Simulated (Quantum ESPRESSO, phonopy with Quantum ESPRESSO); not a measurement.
# Grüneisen parameters and expansion of BeSe (F-43m), part 6 of 8

Which modes of BeSe drive its thermal expansion?

Measurements to reproduce:
- bulk modulus 92 GPa near room temperature (given in “High-Throughput Prediction of Finite-Temperature Properties using the Quasi-Harmonic Approximation”, 2016, arXiv:1603.06924)

Quantum ESPRESSO 7.5; DFT LDA, scalar-relativistic, plane waves, GBRV ultrasoft pseudopotentials.

So far. Step 5 (Zone-centre response): The Born charges sum to zero within 0.011 e; the rest is removed before use. Acoustic frequencies in this log differ from zero by the error of the sum rule, which ph.x does not impose. Step 6 (A displaced supercell): At this level the gap is 2.38 eV on the k-mesh of the self-consistent run, which can miss the band edges.

The database entry behind the starting cell differs from later determinations by our own check (about 1.3 % short), so it need not match the best structure at ambient conditions.

## Step 8: Phonons, V/V0 1

This step: DFT LDA, scalar-relativistic, plane waves, GBRV ultrasoft pseudopotentials (phonopy with Quantum ESPRESSO 4.10.0 / 7.5).

It took 2.1 min on 8 threads of Intel Xeon at 2.70GHz, shared host; 16 min of CPU time.

This step gave:

| Item | Value |
| --- | --- |
| point group | -43m |
| highest frequency | 622.3 cm⁻¹ |
| Debye temperature from the second moment | 730 K |
| lowest frequency on the path | 0 cm⁻¹ |
| zero-point energy | 0.1260 eV/cell |
| Γ frequencies | 0, 0, 0, 523.0, 523.0, 523.0 cm⁻¹ (negative: imaginary) |

Phonopy, LO-TO term from ph.x's tensors. The phonon branches at the labelled points (cm⁻¹):

```csv
point,branch 1,branch 2,branch 3,branch 4,branch 5,branch 6
Γ,0,0,0,523,523,583
halfway,94,94,162,503,503,603
X,138,138,223,480,480,622
halfway,136,151,220,483,489,612
U,128,173,210,491,512,586
jump to K,128,173,210,491,512,586
halfway,79,118,167,516,517,577
Γ,0,0,0,523,523,583
halfway,69,69,157,517,517,582
L,99,99,222,511,511,580
halfway,118,150,212,500,532,564
W,156,162,206,484,548,558
halfway,148,149,216,482,502,602
X,138,138,223,480,480,622
```

The phonon branches as a text plot (rows in cm⁻¹):

```
    609 |     ***********                                    ****
    583 |*****           **     *********************       *
    557 |                  *****                     *******
    532 |**                ***** ***********         ***   **
    506 |  *******      *************       ************     *
    480 |         *********                             *********
    454 |
    428 |
    402 |
    376 |
    350 |
    324 |
    298 |
    272 |
    246 |
    220 |         *********                     ********    *****
    194 |       **         *****             ***        ****
    169 |     **        ******  *           *          ******
    143 |          *******    ** **                  ** **  *****
    117 |    *  ***       ****  *          *      ******
     91 |  ** **              *******    **  ********
     65 |    *                   ****      **
     39 | ***                      ***  ***
     13 |**                          ****
         Γ           X  U|K            Γ         L        W     X
```

Harmonic. Thermo, by row:

```csv
T (K),F_vib (meV/atom),S (J/mol-atom/K),C_V (J/mol-atom/K)
0,63.01,0,0
50,62.77,1.723,4.05
100,60.72,6.264,9.106
150,56.33,10.63,12.57
200,49.76,14.66,15.49
250,41.19,18.37,17.73
300,30.78,21.76,19.37
350,18.69,24.84,20.56
400,5.08,27.64,21.42
450,-9.91,30.2,22.07
500,-26.18,32.55,22.56
550,-43.62,34.72,22.93
600,-62.14,36.73,23.23
650,-81.67,38.6,23.47
700,-102.1,40.35,23.66
750,-123.5,41.98,23.82
800,-145.6,43.53,23.95
850,-168.6,44.98,24.05
900,-192.2,46.36,24.15
950,-216.6,47.67,24.23
1000,-241.6,48.91,24.29
```

The modes has structure finer than the step of the table below, so its rows give means over 20 cm⁻¹, whole bins alone (the curve runs from -10 to 651 cm⁻¹). Peaks (cm⁻¹: height): Be 513.6: 0.0529, 580.0: 0.0291; Se 127.1: 0.025, 206.1: 0.0348, 513.6: 0.00464.

Phonopy on the run's constants, 19x19x19 mesh, Gaussian sigma 4.7 cm⁻¹. Table of modes by wavenumber; means over each step; values in 1/cm⁻¹/cell:

| wavenumber (cm⁻¹) | Be | Se |
| --- | --- | --- |
| 0 | 8.5e-7 | 3.3e-5 |
| 20 | 4.6e-5 | 4.1e-4 |
| 40 | 1.8e-4 | 0.00166 |
| 60 | 4.3e-4 | 0.00403 |
| 80 | 8.7e-4 | 0.00865 |
| 100 | 0.00179 | 0.0191 |
| 120 | 0.00206 | 0.0241 |
| 140 | 0.00160 | 0.0217 |
| 160 | 9.5e-4 | 0.0167 |
| 180 | 3.7e-4 | 0.00889 |
| 200 | 2.9e-4 | 0.0221 |
| 220 | 8.1e-5 | 0.0138 |
| 240 | 2.5e-7 | 9.0e-5 |
| 260 | 0 | 0 |
| 280 | 0 | 0 |
| 300 | 0 | 0 |
| 320 | 0 | 0 |
| 340 | 0 | 0 |
| 360 | 0 | 0 |
| 380 | 0 | 0 |
| 400 | 0 | 0 |
| 420 | 0 | 0 |
| 440 | 0 | 0 |
| 460 | 3.5e-5 | 2.1e-6 |
| 480 | 0.0108 | 9.2e-4 |
| 500 | 0.0359 | 0.00314 |
| 520 | 0.0380 | 0.00306 |
| 540 | 0.00794 | 2.7e-4 |
| 560 | 0.0112 | 2.4e-4 |
| 580 | 0.0245 | 7.4e-4 |
| 600 | 0.0105 | 2.9e-4 |
| 620 | 0.00248 | 2.3e-5 |
| 640 | 1.2e-5 | 0 |

No LO-TO term. Modes at Γ, with each element's share of the kinetic energy:

```
mode  frequency (cm⁻¹)  symmetry  Be %  Se %
   1               0.0        T2    10    90
   2               0.0        T2    10    90
   3               0.0        T2    10    90
   4             523.0        T2    90    10
   5             523.0        T2    90    10
   6             523.0        T2    90    10
```

Displacements in mode 5 (523.0 cm⁻¹), the largest set to 1:
```
Be1  0.00  1.00 -0.01
Se2  0.00 -0.11  0.00
```

No mode is imaginary beyond numerical noise along the path.

The time given is that of the 2 pw.x runs on displaced cells behind this step.

## Step 9: Ground state at this cell, V/V0 1.015

A tight ground state at this cell gives the energy of this member; its pressure is the stress at this cutoff, which can carry an offset from the finite basis.

This step: DFT LDA, scalar-relativistic, plane waves, GBRV ultrasoft pseudopotentials (Quantum ESPRESSO 7.5).

System of this step: BeSe. It takes space group F-43m (No. 216, cubic). Conventional cell: a = 5.110 Å, b = 5.110 Å, c = 5.110 Å, α = 90.00°, β = 90.00°, γ = 90.00°. Nearest to Be lie 4 Se at 2.21 Å. Se has 4 Be at 2.21 Å nearest. Farther neighbours and most contacts between anions are not listed.

File scf.in:

```
&CONTROL
  calculation = 'scf'
  prefix      = 'x'
  outdir      = './tmp'
  pseudo_dir  = './pseudo'
  tprnfor     = .true.
  tstress     = .true.
/
&SYSTEM
  ibrav       = 0
  nat         = 2
  ntyp        = 2
  ecutwfc     = 45.0
  ecutrho     = 270.0
  occupations = 'fixed'
  nbnd        = 7
/
&ELECTRONS
  conv_thr         = 1.0d-12
  mixing_beta      = 0.7
  electron_maxstep = 100
/
ATOMIC_SPECIES
 Be      9.0122  Be.upf
 Se     78.9710  Se.upf
CELL_PARAMETERS angstrom
     0.000000000    2.554894696    2.554894696
     2.554894696    0.000000000    2.554894696
     2.554894696    2.554894696    0.000000000
ATOMIC_POSITIONS crystal
 Be     0.000000000   0.000000000   0.000000000
 Se     0.250000000   0.250000000   0.250000000
K_POINTS automatic
 10 10 10 0 0 0
```

Command:

```bash
$ OMP_NUM_THREADS=1 mpirun -n 8 pw.x -nk 8 -in scf.in > scf.out
```

What it wrote:

```text
[banner, memory and clock lines left out]
Program PWSCF v.7.5

     Message from routine setup:
     using ibrav=0 with symmetry is DISCOURAGED, use correct ibrav instead

     G-vector sticks info

     bravais-lattice index     =            0
     lattice parameter (alat)  =       6.8279  a.u.
     unit-cell volume          =     225.0845 (a.u.)^3
     number of atoms/cell      =            2
     number of atomic types    =            2
     number of electrons       =        10.00
[...]
atom    2 type  2   force =     0.00000000    0.00000000    0.00000000

     Total force =     0.000000     Total SCF correction =     0.000000

     Computing stress (Cartesian axis) and pressure

          total   stress  (Ry/bohr**3)                   (kbar)     P=      -12.12
  -0.00008241  -0.00000000  -0.00000000          -12.12       -0.00       -0.00
  -0.00000000  -0.00008241  -0.00000000           -0.00      -12.12       -0.00
  -0.00000000  -0.00000000  -0.00008241           -0.00       -0.00      -12.12

     XML data file, charge density, pseudopotentials, collected wavefunctions
[key lines of the parts left out:]
!    total energy              =     -71.30269489 Ry
convergence has been achieved in   9 iterations
```

Elapsed: 3.3 s, on 8 MPI ranks; 24 s of CPU time.

At this level the gap is 2.42 eV on the k-mesh of the self-consistent run, which can miss the band edges.

## Step 10: Zone-centre response

In a polar crystal the Born charges and ε∞ give the long-range dipole term that a finite supercell misses. They are those of this k-mesh and were not tested on a denser one; where the gap is small they converge slowly, and the LO modes with them.

File ph.in:

```
phonons
&INPUTPH
  prefix = 'x'
  outdir = './tmp'
  fildyn = 'x.dyn'
  tr2_ph = 1.0d-18
  epsil  = .true.
/
0.000000000 0.000000000 0.000000000
```

scf.in is that of step 9.

Command:

```bash
$ OMP_NUM_THREADS=1 mpirun -n 8 ph.x -nk 8 -in ph.in > ph.out
```

What it wrote:

```text
[banner, memory and clock lines left out]
Program PHONON v.7.5

     ./tmp/x.save/

     IMPORTANT: XC functional enforced from input :
     Exchange-correlation= PZ
                           (   1   1   0   0   0   0   0)
     Any further DFT definition will be discarded
     Please, verify this is what you really want

     G-vector sticks info

     Reading collected, re-writing distributed wavefunctions in ./tmp/

     Number and degeneracy of irreps per q-point
       N         xq(1)         xq(2)         xq(3)   N irreps
[...]
freq (    1) =      -0.247872 [THz] =      -8.268118 [cm-1]
     freq (    2) =      -0.247872 [THz] =      -8.268118 [cm-1]
     freq (    3) =      -0.247872 [THz] =      -8.268118 [cm-1]
     freq (    4) =      15.349142 [THz] =     511.992269 [cm-1]
     freq (    5) =      15.349142 [THz] =     511.992269 [cm-1]
     freq (    6) =      15.349142 [THz] =     511.992269 [cm-1]
 **************************************************************************

     Mode symmetry, T_d (-43m)  point group:

     freq (   1-   3) =         -8.3  [cm-1]   --> T_2  G_15 P_4   I+R
     freq (   4-   6) =        512.0  [cm-1]   --> T_2  G_15 P_4   I+R
```

Wall time 29 s (8 MPI ranks).

The Born charges sum to zero within 0.011 e; the rest is removed before use. Acoustic frequencies in this log differ from zero by the error of the sum rule, which ph.x does not impose.

## Step 11: Forces on a displaced cell

One atom (for the harmonic constants) or a pair of atoms (for the cubic ones) is moved by a few hundredths of an ångström; the forces on all atoms give a column of force constants. The threshold is tight because the forces are small.

System of this step: BeSe. The structure is monoclinic, space group Cm (No. 8). The conventional cell has a = 12.516 Å, b = 7.226 Å, c = 7.226 Å, α = 90.00°, β = 125.26°, γ = 90.00°. Nearest to Be lie 4 Se at 2.20 to 2.23 Å. Nearest to Be lie 4 Se at 2.21 Å. Be has 4 Se at 2.21 Å nearest. Farther neighbours and most contacts between anions are not listed.

File disp-00001.in:

```
&CONTROL
  calculation = 'scf'
  prefix      = 'x'
  outdir      = './tmp'
  pseudo_dir  = './pseudo'
  tprnfor     = .true.
  disk_io     = 'none'
/
&SYSTEM
  ibrav       = 0
  nat         = 16
  ntyp        = 2
  ecutwfc     = 45.0
  ecutrho     = 270.0
  occupations = 'fixed'
  nbnd        = 42
/
&ELECTRONS
  conv_thr         = 1.0d-11
  mixing_beta      = 0.7
  electron_maxstep = 100
/
ATOMIC_SPECIES
 Be      9.0122  Be.upf
 Se     78.9710  Se.upf
CELL_PARAMETERS angstrom
     0.000000000    5.109789391    5.109789391
     5.109789391    0.000000000    5.109789391
     5.109789391    5.109789391    0.000000000
ATOMIC_POSITIONS crystal
 Be     0.002767655   0.000000000   0.000000000
 Be     0.500000000   0.000000000   0.000000000
 Be     0.000000000   0.500000000   0.000000000
 Be     0.500000000   0.500000000   0.000000000
 Be     0.000000000   0.000000000   0.500000000
 Be     0.500000000   0.000000000   0.500000000
 Be     0.000000000   0.500000000   0.500000000
 Be     0.500000000   0.500000000   0.500000000
 Se     0.125000000   0.125000000   0.125000000
 Se     0.625000000   0.125000000   0.125000000
 Se     0.125000000   0.625000000   0.125000000
 Se     0.625000000   0.625000000   0.125000000
 Se     0.125000000   0.125000000   0.625000000
 Se     0.625000000   0.125000000   0.625000000
 Se     0.125000000   0.625000000   0.625000000
 Se     0.625000000   0.625000000   0.625000000
K_POINTS automatic
 4 4 4 0 0 0
```

Command:

```bash
$ OMP_NUM_THREADS=1 mpirun -n 4 pw.x -nk 4 -in disp-00001.in > disp-00001.out
```

What it wrote:

```text
[banner, memory and clock lines left out]
Program PWSCF v.7.5

     Message from routine setup:
     using ibrav=0 with symmetry is DISCOURAGED, use correct ibrav instead

     G-vector sticks info

     bravais-lattice index     =            0
     lattice parameter (alat)  =      13.6558  a.u.
     unit-cell volume          =    1800.6761 (a.u.)^3
     number of atoms/cell      =           16
     number of atomic types    =            2
     number of electrons       =        80.00
[...]
atom    1 type  1   force =    -0.00019334   -0.00470096   -0.00470096
     atom    2 type  1   force =     0.00000360    0.00061068    0.00061068
     atom    3 type  1   force =     0.00028988   -0.00046512    0.00032232
[...]
atom   15 type  2   force =    -0.00002092   -0.00000694   -0.00000694
     atom   16 type  2   force =     0.00002045   -0.00000673   -0.00000673

     Total force =     0.008000     Total SCF correction =     0.000006
     Message from routine punch:
     Nothing written, as per user request (disk_io='none')
[key lines of the parts left out:]
!    total energy              =    -570.42120894 Ry
convergence has been achieved in  12 iterations
```

Elapsed: 2 min, on 4 MPI ranks; 8.1 min of CPU time.

## Step 12: Lattice dynamics at this volume, V/V0 1.015

This step: DFT LDA, scalar-relativistic, plane waves, GBRV ultrasoft pseudopotentials (phonopy with Quantum ESPRESSO 4.10.0 / 7.5).

Elapsed: 2 min, on 8 threads; 16 min of CPU time.

Phonopy, LO-TO term from ph.x's tensors. The phonon branches at the labelled points (cm⁻¹):

```csv
point,branch 1,branch 2,branch 3,branch 4,branch 5,branch 6
Γ,0,0,0,512,512,575
halfway,94,94,159,491,491,594
X,139,139,220,468,468,613
halfway,136,151,216,471,477,603
U,129,172,206,479,500,576
jump to K,129,172,206,479,500,576
halfway,80,117,164,504,506,568
Γ,0,0,0,512,512,575
halfway,70,70,155,506,506,572
L,99,99,218,500,500,570
halfway,118,149,209,488,521,554
W,156,162,202,471,537,547
halfway,148,149,213,469,490,593
X,139,139,220,468,468,613
```

The phonon branches as a text plot (rows in cm⁻¹):

```
    600 |     ***********                                    ****
    575 |*****           **     *********************       *
    549 |                  *****                     *******
    524 |*                 *****   ******            ****  **
    498 | ******         *************   **************      *
    473 |       ***********                            **********
    447 |
    422 |
    396 |
    370 |
    345 |
    319 |
    294 |
    268 |
    243 |
    217 |         *********                     ********    *****
    192 |       **         *****             ***        ****
    166 |     **        ******  *           *          ******
    141 |          ********   ** **                  ** **   ****
    115 |    *  ***        ***  *          *      ******
     89 |  ** **              *******    **  *******
     64 |    *                   ****      **
     38 | ***                      ***  ***
     13 |**                          ****
         Γ           X  U|K            Γ         L        W     X
```

No mode is imaginary beyond numerical noise along the path. The highest zone-centre mode (no LO–TO term) moved by -2.0 % for a volume change of +1.5 %.

The time given is that of the 2 pw.x runs on displaced cells behind this step.

## Step 13: Self-consistent run, V/V0 0.985

A tight ground state at this cell gives the energy of this member; its pressure is the stress at this cutoff, which can carry an offset from the finite basis.

This step: DFT LDA, scalar-relativistic, plane waves, GBRV ultrasoft pseudopotentials (Quantum ESPRESSO 7.5).

System of this step: BeSe. The structure is cubic, space group F-43m (No. 216). The conventional cell has a = 5.059 Å, b = 5.059 Å, c = 5.059 Å, α = 90.00°, β = 90.00°, γ = 90.00°. Nearest to Be lie 4 Se at 2.19 Å. Nearest to Se lie 4 Be at 2.19 Å. Farther neighbours and most contacts between anions are not listed.

Edit scf.in of step 10 so:

```diff
@@ -26,5 +26,5 @@
 CELL_PARAMETERS angstrom
-     0.000000000    2.554894696    2.554894696
-     2.554894696    0.000000000    2.554894696
-     2.554894696    2.554894696    0.000000000
+     0.000000000    2.529471171    2.529471171
+     2.529471171    0.000000000    2.529471171
+     2.529471171    2.529471171    0.000000000
 ATOMIC_POSITIONS crystal
```

Command:

```bash
$ OMP_NUM_THREADS=1 mpirun -n 8 pw.x -nk 8 -in scf.in > scf.out
```

What it wrote:

```text
[banner, memory and clock lines left out]
Program PWSCF v.7.5

     Message from routine setup:
     using ibrav=0 with symmetry is DISCOURAGED, use correct ibrav instead

     G-vector sticks info

     bravais-lattice index     =            0
     lattice parameter (alat)  =       6.7600  a.u.
     unit-cell volume          =     218.4318 (a.u.)^3
     number of atoms/cell      =            2
     number of atomic types    =            2
     number of electrons       =        10.00
[...]
atom    2 type  2   force =    -0.00000000   -0.00000000   -0.00000000

     Total force =     0.000000     Total SCF correction =     0.000000

     Computing stress (Cartesian axis) and pressure

          total   stress  (Ry/bohr**3)                   (kbar)     P=       13.12
   0.00008920   0.00000000  -0.00000000           13.12        0.00       -0.00
   0.00000000   0.00008920   0.00000000            0.00       13.12        0.00
  -0.00000000   0.00000000   0.00008920           -0.00        0.00       13.12

     XML data file, charge density, pseudopotentials, collected wavefunctions
[key lines of the parts left out:]
!    total energy              =     -71.30266834 Ry
convergence has been achieved in   9 iterations
```

Wall time 4.5 s (8 MPI ranks); 33 s of CPU time.

The run ends at a pressure of 1.31 GPa.

## Step 14: Zone-centre response

In a polar crystal the Born charges and ε∞ give the long-range dipole term that a finite supercell misses. They are those of this k-mesh and were not tested on a denser one; where the gap is small they converge slowly, and the LO modes with them.

ph.in is that of step 10.

scf.in is that of step 13.

Command:

```bash
$ OMP_NUM_THREADS=1 mpirun -n 8 ph.x -nk 8 -in ph.in > ph.out
```

What it wrote:

```text
[banner, memory and clock lines left out]
Program PHONON v.7.5

     ./tmp/x.save/

     IMPORTANT: XC functional enforced from input :
     Exchange-correlation= PZ
                           (   1   1   0   0   0   0   0)
     Any further DFT definition will be discarded
     Please, verify this is what you really want

     G-vector sticks info

     Reading collected, re-writing distributed wavefunctions in ./tmp/

     Number and degeneracy of irreps per q-point
       N         xq(1)         xq(2)         xq(3)   N irreps
[...]
freq (    1) =      -0.134265 [THz] =      -4.478613 [cm-1]
     freq (    2) =      -0.134265 [THz] =      -4.478613 [cm-1]
     freq (    3) =      -0.134265 [THz] =      -4.478613 [cm-1]
     freq (    4) =      16.010976 [THz] =     534.068677 [cm-1]
     freq (    5) =      16.010976 [THz] =     534.068677 [cm-1]
     freq (    6) =      16.010976 [THz] =     534.068677 [cm-1]
 **************************************************************************

     Mode symmetry, T_d (-43m)  point group:

     freq (   1-   3) =         -4.5  [cm-1]   --> T_2  G_15 P_4   I+R
     freq (   4-   6) =        534.1  [cm-1]   --> T_2  G_15 P_4   I+R
```

The job ended after 37 s (8 MPI ranks; 4.8 min of CPU time).

The Born charges sum to zero within 0.011 e; the rest is removed before use. Acoustic frequencies in this log differ from zero by the error of the sum rule, which ph.x does not impose.

## Step 15: Forces on a displaced cell

One atom (for the harmonic constants) or a pair of atoms (for the cubic ones) is moved by a few hundredths of an ångström; the forces on all atoms give a column of force constants. The threshold is tight because the forces are small.

System of this step: BeSe. Symmetry: Cm, No. 8, monoclinic system. The conventional cell has a = 12.392 Å, b = 7.154 Å, c = 7.154 Å, α = 90.00°, β = 125.26°, γ = 90.00°. Nearest to Be lie 4 Se at 2.17 to 2.21 Å. Nearest to Be lie 4 Se at 2.19 Å. Be has 4 Se at 2.19 Å nearest. Nearest to Be lie 4 Se at 2.19 Å. Farther neighbours and most contacts between anions are not listed.

Edit disp-00001.in of step 11 so:

```diff
@@ -26,7 +26,7 @@
 CELL_PARAMETERS angstrom
-     0.000000000    5.109789391    5.109789391
-     5.109789391    0.000000000    5.109789391
-     5.109789391    5.109789391    0.000000000
+     0.000000000    5.058942343    5.058942343
+     5.058942343    0.000000000    5.058942343
+     5.058942343    5.058942343    0.000000000
 ATOMIC_POSITIONS crystal
- Be     0.002767655   0.000000000   0.000000000
+ Be     0.002795473   0.000000000   0.000000000
  Be     0.500000000   0.000000000   0.000000000
```

Command:

```bash
$ OMP_NUM_THREADS=1 mpirun -n 4 pw.x -nk 4 -in disp-00001.in > disp-00001.out
```

What it wrote:

```text
[banner, memory and clock lines left out]
Program PWSCF v.7.5

     Message from routine setup:
     using ibrav=0 with symmetry is DISCOURAGED, use correct ibrav instead

     G-vector sticks info

     bravais-lattice index     =            0
     lattice parameter (alat)  =      13.5199  a.u.
     unit-cell volume          =    1747.4541 (a.u.)^3
     number of atoms/cell      =           16
     number of atomic types    =            2
     number of electrons       =        80.00
[...]
atom    1 type  1   force =    -0.00021191   -0.00509810   -0.00509810
     atom    2 type  1   force =     0.00000370    0.00062022    0.00062022
     atom    3 type  1   force =     0.00029308   -0.00046480    0.00032870
[...]
atom   15 type  2   force =    -0.00002171   -0.00000810   -0.00000810
     atom   16 type  2   force =     0.00002123   -0.00000779   -0.00000779

     Total force =     0.008729     Total SCF correction =     0.000004
     Message from routine punch:
     Nothing written, as per user request (disk_io='none')
[key lines of the parts left out:]
!    total energy              =    -570.42097327 Ry
convergence has been achieved in  13 iterations
```

The job ended after 2.8 min (4 MPI ranks; 11 min of CPU time).

(Part 6 of 8 ends here.)

[Logs are printed without paths, hosts, clocks, repeated set-up lines and the standing remarks that a program may print on its own settings, such as how far it seeks lower states.]

[Hosts, paths, dates, database ids (printed as entryN), source tags and the programs' standing remarks are cut or masked in the printed files.]

[A step with changed settings may run another functional than the one named; its input shows which.]

[Of the runs on displaced cells, only some may be shown.]
